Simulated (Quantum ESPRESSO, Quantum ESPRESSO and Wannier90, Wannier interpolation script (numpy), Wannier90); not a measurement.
# Ni: anisotropy of the anomalous Hall effect

The moments of Ni are set along different axes. Does the Hall vector follow them, and does its size change?

Program: Quantum ESPRESSO and Wannier90. Level of theory: PBE, plane waves, spinors with spin–orbit coupling; Wannier interpolation. Results are calculated unless marked as measured.

**What experiment says.** Anomalous Hall conductivity: -646 S/cm (counted along the magnetisation); bulk nickel, as quoted in X. Wang, D. Vanderbilt, J. R. Yates and I. Souza, arXiv:0708.0858 (2007), Table II.

**1. Set-up**

The structure is cubic, space group Fm-3m (No. 225). Conventional cell: a = 3.524 Å, b = 3.524 Å, c = 3.524 Å, α = 90.00°, β = 90.00°, γ = 90.00°. Ni has 12 Ni at 2.49 Å nearest.

The cell is taken from the Crystallography Open Database. 

**2. SCF on spinors, Quantum ESPRESSO**

Without spin–orbit coupling the anomalous Hall conductivity of a collinear magnet vanishes, so the run uses two-component states. It also sets the energy scale for the windows of the Wannier step. With the coupling on, the direction of the moments lowers the symmetry and decides which components may be finite.

Starting order: parallel moments, majority spin along (0.00, 0.00, 1.00).

File scf.in:

```
&control
  calculation = 'scf', prefix = 'w', outdir = './tmp', pseudo_dir = './pseudo'
/
&system
  ibrav = 0, nat = 1, ntyp = 1
  ecutwfc = 83
  occupations = 'smearing', smearing = 'fd', degauss = 0.003675
  nbnd = 29
  noncolin = .true., lspinorb = .true.
  starting_magnetization(1) = 0.083, angle1(1) = 0.0000, angle2(1) = 0.0000
/
&electrons
  conv_thr = 1e-09, mixing_beta = 0.4, mixing_mode = 'plain', electron_maxstep = 100
/
CELL_PARAMETERS angstrom
 0.00000000 1.76193500 1.76193500
 1.76193500 0.00000000 1.76193500
 1.76193500 1.76193500 0.00000000
ATOMIC_SPECIES
 Ni 1.0 Ni.upf
ATOMIC_POSITIONS crystal
 Ni 0.00000000 0.00000000 0.00000000
K_POINTS automatic
 10 10 10 0 0 0
```

The run is started by

```bash
$ OMP_NUM_THREADS=1 mpirun -n 4 pw.x -nk 4 -in scf.in > scf.out
```

Log:

```text
[excerpt: banner, timings and solver notes left out]
Program PWSCF v.7.5 starts
     bravais-lattice index     =            0
     lattice parameter (alat)  =       4.7087  a.u.
     unit-cell volume          =      73.8238 (a.u.)^3
     number of atoms/cell      =            1
     number of atomic types    =            1
     number of electrons       =        18.00
     number of Kohn-Sham states=           29
[...]
Called by *egterg:
     Called by h_psi:
                                        0.00s GPU  (    1067 calls)
     General routines
     Parallel routines
=------------------------------------------------------------------------------=
   JOB DONE.
=------------------------------------------------------------------------------=
=------------------------------------------------------------------------------=
   JOB DONE.
=------------------------------------------------------------------------------=
[key lines of the parts left out:]
total magnetization       =    -0.00    -0.00     0.72 Bohr mag/cell
!    total energy              =    -335.53391388 Ry
the Fermi energy is    18.5048 ev
convergence has been achieved in  11 iterations
```

It took 21 s on 4 MPI ranks of Intel Xeon Platinum 8488C (Sapphire Rapids), shared host; 82 s of CPU time.

This step gave:

- Fermi energy: 18.50 eV
- magnetization: 0, 0, 0.72 μB
- absolute magnetization: 0.82 μB

The run ends ferromagnetic, in the typed pattern.

**3. States on the Wannier mesh**

This interface needs every point of a uniform mesh, without symmetry, and many empty states for the outer window.

File nscf.in:

```
&control
  calculation = 'nscf', prefix = 'w', outdir = './tmp', pseudo_dir = './pseudo', verbosity = 'low'
/
&system
  ibrav = 0, nat = 1, ntyp = 1
  ecutwfc = 83
  occupations = 'smearing', smearing = 'fd', degauss = 0.003675
  nbnd = 46
  noncolin = .true., lspinorb = .true.
  starting_magnetization(1) = 0.083, angle1(1) = 0.0000, angle2(1) = 0.0000
  nosym = .true., noinv = .true.
/
&electrons
  conv_thr = 1e-09, mixing_beta = 0.4, mixing_mode = 'plain', electron_maxstep = 100, diago_full_acc = .true.
/
CELL_PARAMETERS angstrom
 0.00000000 1.76193500 1.76193500
 1.76193500 0.00000000 1.76193500
 1.76193500 1.76193500 0.00000000
ATOMIC_SPECIES
 Ni 1.0 Ni.upf
ATOMIC_POSITIONS crystal
 Ni 0.00000000 0.00000000 0.00000000
K_POINTS crystal
343
 0.0000000000 0.0000000000 0.0000000000 0.00291545
 0.0000000000 0.0000000000 0.1428571429 0.00291545
 0.0000000000 0.0000000000 0.2857142857 0.00291545
 ... (the rest of the uniform mesh)
```

The run is started by

```bash
$ OMP_NUM_THREADS=1 mpirun -n 4 pw.x -nk 4 -in nscf.in > nscf.out
```

Log:

```text
[excerpt: banner, timings and solver notes left out]
[banner, memory and clock lines left out]
     bravais-lattice index     =            0
     lattice parameter (alat)  =       4.7087  a.u.
     unit-cell volume          =      73.8238 (a.u.)^3
     number of atoms/cell      =            1
     number of atomic types    =            1
     number of electrons       =        18.00
     number of Kohn-Sham states=           46
     kinetic-energy cutoff     =      83.0000  Ry
     charge density cutoff     =     332.0000  Ry
[...]
new r_m :   0.4125 (alat units)  1.9424 (a.u.) for type    1
     The potential is recalculated from file :
     ./tmp/w.save/charge-density
     Starting wfcs are   20 randomized atomic wfcs +   26 random wfcs
     Band Structure Calculation
     End of band structure calculation
     Number of k-points >= 100: set verbosity='high' to print the bands.
     the Fermi energy is    18.5344 ev
     (compare with:    18.5048 eV, computed in scf)
     XML data file, pseudopotentials, collected wavefunctions
                                        0.00s GPU  (    2200 calls)
                                        0.00s GPU  (    2200 calls)
```

The job ended after 60 s (4 MPI ranks; 4 min of CPU time).

**4. Overlaps, projections and spin matrices**

Overlaps between neighbouring points give spreads and the position operator; the spin matrices serve the spin current.

File pw2wan.in:

```
&inputpp
  outdir = './tmp', prefix = 'w', seedname = 'w'
  write_mmn = .true., write_amn = .true., write_spn = .true., spn_formatted = .true.
/
```

The run is started by

```bash
$ OMP_NUM_THREADS=1 mpirun -n 4 pw2wannier90.x -in pw2wan.in > pw2wannier90.out
```

Log:

```text
[excerpt: banner, timings and solver notes left out]
[banner, memory and clock lines left out]
     Reading nscf_save data
     ./tmp/w.save/
     IMPORTANT: XC functional enforced from input :
     Exchange-correlation= PBE
                           (   1   4   3   4   0   0   0)
     Any further DFT definition will be discarded
     Please, verify this is what you really want
     Reading collected, re-writing distributed wavefunctions
      Spin CASE ( non-collinear )
  Wannier mode is: standalone
  -----------------
  *** Reading nnkp
  -----------------
[...]
0.000000    0.000000    0.000000  0  1  1    1.000000
    0.000000    0.000000    0.000000  1  1  1    1.000000
[... cut ...]
  AMN calculated
  ---------------
  *** Compute  M
  ---------------
  Number of local k points =      343
     341     342     343
  MMN calculated
  ------------------
  *** Compute  Spin
  ------------------
  Number of local k points =      343
     341     342     343
  SPIN calculated
  *** Orbital terms are not computed
  *** SHC terms are not computed
  ----------------
  *** Write bands
  ----------------
  *** Plot info is not printed
  *** Parity info is not printed
  ------------
  *** Stop pp
  ------------
     Internal routines:
     Internal routines:
```

Wall time 22 s (4 MPI ranks); 86 s of CPU time.

**5. Wannier90**

The subspace is chosen for smoothness across the zone with the frozen states kept; with no localisation steps the functions are the projections of the trial orbitals on that subspace.

File w.win:

```
num_wann = 18
num_bands = 38
exclude_bands = 1-8
dis_win_max = 59.91
dis_froz_max = 21.5
dis_num_iter = 100
dis_conv_tol = 1e-7
dis_mix_ratio = 0.8
num_iter = 0
conv_tol = 1e-6
conv_window = 4
num_print_cycles = 50
guiding_centres = true
spinors = true
spn_formatted = true
write_u_matrices = true
begin projections
f=0.000000,0.000000,0.000000:s;p;d
end projections
begin unit_cell_cart
ang
 0.00000000 1.76193500 1.76193500
 1.76193500 0.00000000 1.76193500
 1.76193500 1.76193500 0.00000000
end unit_cell_cart
begin atoms_frac
Ni 0.00000000 0.00000000 0.00000000
end atoms_frac
mp_grid = 7 7 7
begin kpoints
 0.0000000000 0.0000000000 0.0000000000
 0.0000000000 0.0000000000 0.1428571429
 0.0000000000 0.0000000000 0.2857142857
 ... (the rest of the uniform mesh)
end kpoints
```

The run is started by

```bash
$ OMP_NUM_THREADS=1 mpirun -n 4 wannier90.x w > wannier90.out
```

Log:

```text
[excerpt: banners, tables of k-points and intermediate centres left out]
                                    SYSTEM
                                    ------
                              Lattice Vectors (Ang)
                    a_1     0.000000   1.761935   1.761935
                    a_2     1.761935   0.000000   1.761935
                    a_3     1.761935   1.761935   0.000000
                   Unit Cell Volume:      10.93955  (Ang^3)
                        Reciprocal-Space Vectors (Ang^-1)
                    b_1    -1.783035   1.783035   1.783035
[...]
 All done: wannier90 exiting
```

Read from the output:

- gauge-invariant spread: 10.50 Å²
- diagonal spread: 4.12e-5 Å²
- off-diagonal spread: 9.628 Å²
- total spread: 20.13 Å²

Interpolated by postw90 (geninterp) along a path through the zone, the model misses the run's bands near the Fermi energy by 18 meV r.m.s. (181 meV at most).

**6. Sums over the zone**

The Berry curvature peaks sharply where spin–orbit coupling splits states near the Fermi energy, so the sum is repeated on finer meshes, and a temperature smooths the occupation step.

A script takes Wannier90's subspace and gauge as they are, with no iterations of its own, and reads the exact spin matrices. Pairs of states closer than 0.02 eV are damped in the spin and orbital sums (the key broadening serves the optics alone). Meshes are rounded to multiples of the Wannier mesh, and the results are averaged over the point group, which imposes its zeros and equalities. The key l_leaves_out drops the listed p shells from the orbital operator. Vectors are given as (σ_yz, σ_zx, σ_xy). The axis is that of the majority spin, which the programs print as a positive magnetization (up less down electrons); the magnetic moment of electrons points against their spin, so papers that count along it give the other sign.

File berry.in:

```
seed = w
model = wannier90
reduce_mesh = true
fermi_energy = 18.50480
temperature = 100
threads = 4
electrons = 10
moments = -0.000 0.000 0.764
meshes = 49 49 49  105 105 105  154 154 154
outer_window = 9.16 59.91
frozen_window = 9.16 21.5
l_leaves_out = 2  # p shells of the metals
broadening = 0.05
plane = -0.0 -0.5 -0.5  0 1 0  0 0 1
plane_points = 61
node_window = 0.2
node_mesh = 14
```

The run is started by

```bash
$ python berry.py berry.in
```

Log:

```text
Wannier interpolation of Berry-phase quantities

 bands 38, functions 18, k-points 343 (7 7 7), neighbours 8
 states in the outer window: 22 to 36; frozen: 10 to 12
 subspace: Omega_I = 10.5009 A^2 [...]; least singular value of the projections 2.44e-01; [...]; share on the trial orbitals 0.9724
 total spread 20.1291 A^2
   n      centre (A)                     spread (A^2)
   1    0.0000    0.0000    0.0000     1.8509
   2    0.0000    0.0000    0.0000     1.8616
   3    0.0000    0.0000    0.0000     1.9042
   4    0.0000    0.0000    0.0000     1.9165
   5    0.0000    0.0000    0.0000     1.9042
   6    0.0000    0.0000    0.0000     1.9165
[...]
sums are averaged over 16 operations of the point group (8 with time reversal)
 Fermi level of the model for 10 electrons at 100 K: 18.5223 eV (+18 meV from the typed one)
 model ready after 12 s

 anomalous Hall conductivity at the Fermi level (S/cm)
   mesh            T = 0: yz          zx          xy    |  T: yz          zx          xy       seconds   points summed
   49   49   49          0.0         0.0      2462.1  |         0.0         0.0      2415.1      19.6    117649
  105  105  105          0.0         0.0      2378.6  |         0.0         0.0      2390.2      19.3     98784
  154  154  154          0.0         0.0      2459.0  |         0.0         0.0      2387.3      54.6    286062
 mesh 49 49 49: spin Hall z:xy x:yz y:zx    1368.0    2214.6    2019.6; orbital    1454.5    1443.2    1352.4; Nernst   0.000   0.000   1.032
 mesh 105 105 105: spin Hall z:xy x:yz y:zx    1349.1    2180.5    2001.9; orbital    1469.1    1439.8    1338.2; Nernst   0.000   0.000   1.905
 mesh 154 154 154: spin Hall z:xy x:yz y:zx    1364.9    2190.7    1999.2; orbital    1473.0    1440.4    1328.7; Nernst   0.000   0.000   1.064
 largest part removed by the averaging on the shifted mesh 49 49 49 (noise of model and mesh): ahc 35, shc 65, ohc 77

 at the Fermi level, T = 100 K: states below 10.000, density of states 1.628 /eV a cell
 anomalous Nernst conductivity yz zx xy (A/(m K)):     0.000     0.000     1.064
 plasma energies xx yy zz (eV):    6.663    6.663    6.629
 spin moment of the model (muB):    0.000    0.000    0.669
 orbital moment about the atoms (muB):   0.0000   0.0000   0.0570
 spin Hall conductivity ((hbar/e) S/cm); rows current, columns field
   x         0.0        0.0        0.0
             0.0        0.0     2190.7
             0.0    -1999.2        0.0
   y         0.0        0.0    -2190.7
             0.0        0.0        0.0
          1999.2        0.0        0.0
   z         0.0     1364.9        0.0
         -1364.9        0.0        0.0
             0.0        0.0        0.0
 orbital (atom-centred) Hall conductivity ((hbar/e) S/cm); rows current, columns field
   x         0.0        0.0        0.0
             0.0        0.0     1440.4
             0.0    -1328.7        0.0
   y         0.0        0.0    -1440.4
             0.0        0.0        0.0
          1328.7        0.0        0.0
   z         0.0     1473.0        0.0
         -1473.0        0.0        0.0
             0.0        0.0        0.0
[...]
curvature map on 61 x 61 points: largest |Omega| x y z (A^2)      781.7      467.3      467.7

 touching points of neighbouring bands within 0.2 eV: 30 found (6 s; the search isn't exhaustive)
    k (fractional)              lower band  E-EF (eV)  Chern number
  -0.1022  -0.1022   0.2645       11      -0.032 line or unresolved
   0.4670   0.4658  -0.0672        8       0.027 line or unresolved
   0.1022   0.1022  -0.2645       11      -0.032 line or unresolved
  -0.3568  -0.3568   0.0000       11      -0.061       -1
   0.3568   0.3568   0.0000       11      -0.061       +1
  -0.3666  -0.3666  -0.2645       11      -0.032 line or unresolved
   0.3666   0.3666   0.2645       11      -0.032 line or unresolved
  -0.3666  -0.1022   0.0000       11      -0.032 line or unresolved
  -0.1022  -0.3666   0.0000       11      -0.032 line or unresolved
   0.3666   0.1022   0.0000       11      -0.032 line or unresolved
   0.1022   0.3666   0.0000       11      -0.032 line or unresolved
   0.3727   0.3727   0.0000       10      -0.033       -2
  -0.4723   0.4615  -0.0108        8       0.028 line or unresolved
   0.4615  -0.4723  -0.0108        8       0.028 line or unresolved
  -0.0493  -0.3620  -0.4113        9      -0.126 line or unresolved
  -0.3620  -0.0493  -0.4113        9      -0.126 line or unresolved
  -0.0486   0.4514   0.5000        8       0.012       -1
   0.4514  -0.0486   0.5000        8       0.012       -1
  -0.4514   0.0486  -0.5000        8       0.012       +1
   0.0486  -0.4514  -0.5000        8       0.012       +1
  -0.3727  -0.3727   0.0000       10      -0.033       +2
  -0.4631   0.4701   0.0070        8       0.028 line or unresolved
   0.4701  -0.4631   0.0070        8       0.028 line or unresolved
  -0.3947  -0.0339  -0.3824        9      -0.117       -1
  -0.0339  -0.3947  -0.3824        9      -0.117       -1
   0.3584  -0.0534   0.3050        9      -0.147 line or unresolved
  -0.0534   0.3584   0.3050        9      -0.147 line or unresolved
  -0.4584  -0.4780   0.0636        8       0.028 line or unresolved
  -0.0041  -0.3803  -0.3844        8      -0.073 line or unresolved
  -0.3803  -0.0041  -0.3844        8      -0.073 line or unresolved

 done after 114 s
```

Elapsed: 1.9 min, on 4 threads; peak memory 0.39 GiB; 7 min of CPU time.

The model follows the run's bands within 1.5 eV of the Fermi energy to 18 meV r.m.s. and 181 meV at worst, inside the 50 and 400 meV that were set as limits.

On the meshes from coarse to fine the Hall conductivity along the spin axis at 100 K reads 2415, 2390 and 2387 S/cm. The last step changes it by under 1 %, so at the Fermi energy the sum has settled for this model.

On the meshes from coarse to fine the spin Hall component z:xy at 100 K reads 1368, 1349 and 1365 (hbar/e) S/cm. The last step changes it by about 1 %, so at the Fermi energy the sum has settled for this model.

T = 100 K, mesh [154, 154, 154]. Anomalous Hall conductivity, xy against shift of the Fermi energy, zero at the neutral filling:

shift of the Fermi energy (eV), anomalous Hall conductivity, xy (S/cm) and a bar from the least value:
```
    -1.50      -1451 #######
    -1.35       -470 #############
    -1.20       -723 ############
    -1.05      -1510 #######
    -0.95      -1930 #####
    -0.80      -2702 
    -0.65      -1405 ########
    -0.50       -446 #############
    -0.35        -84 ###############
    -0.20        484 ###################
    -0.05       2311 ##############################
     0.00       2387 ##############################
     0.05       1927 ###########################
     0.20       1290 ########################
     0.35        621 ####################
     0.50        272 ##################
     0.65        186 #################
     0.80        137 #################
     0.95        105 #################
     1.05         90 ################
     1.20         73 ################
     1.35         60 ################
     1.50         50 ################
```

T = 100 K, mesh [154, 154, 154]. Table of spin Hall conductivity, z:xy by shift of the Fermi energy, zero at the neutral filling:

shift of the Fermi energy (eV), spin Hall conductivity, z:xy ((hbar/e) S/cm) and a bar from the least value:
```
    -1.50       -597 #
    -1.40       -664 
    -1.35       -526 ##
    -1.25       -277 ######
    -1.20       -228 ######
    -1.10       -152 ########
    -1.00        201 #############
    -0.95        598 ###################
    -0.85       1376 ##############################
    -0.75       1028 #########################
    -0.70        506 #################
    -0.60        239 #############
    -0.55        230 #############
    -0.45        248 #############
    -0.35        303 ##############
    -0.30        351 ###############
    -0.20        519 #################
    -0.10        940 ########################
    -0.05       1308 #############################
     0.00       1365 ##############################
     0.05       1135 ##########################
     0.10        981 ########################
     0.20        854 ######################
     0.30        541 ##################
     0.35        433 ################
     0.45        266 ##############
     0.55        216 #############
     0.60        198 #############
     0.70        169 ############
     0.75        157 ############
     0.85        138 ############
     0.95        122 ############
     1.00        116 ###########
     1.10        104 ###########
     1.20         94 ###########
     1.25         90 ###########
     1.35         82 ###########
     1.40         79 ###########
     1.50         72 ###########
```

[end of part 1 of 2]

[Logs and program files are shortened in this print: banners, set-up blocks, solver, clock and traceback lines can be left out without a mark of their own.]

[Logs are printed without paths, hosts, clocks, repeated set-up lines and the standing remarks that a program may print on its own settings, such as how far it seeks lower states.]

[Hosts, paths, dates, database ids (printed as entryN), source tags and the programs' standing remarks are cut or masked in the printed files.]

[Where a cell is said to come from a database of computed structures, the database is the Materials Project.]

[Lattice constants of own cells that a recipe calls measured were typed without a cited source.]
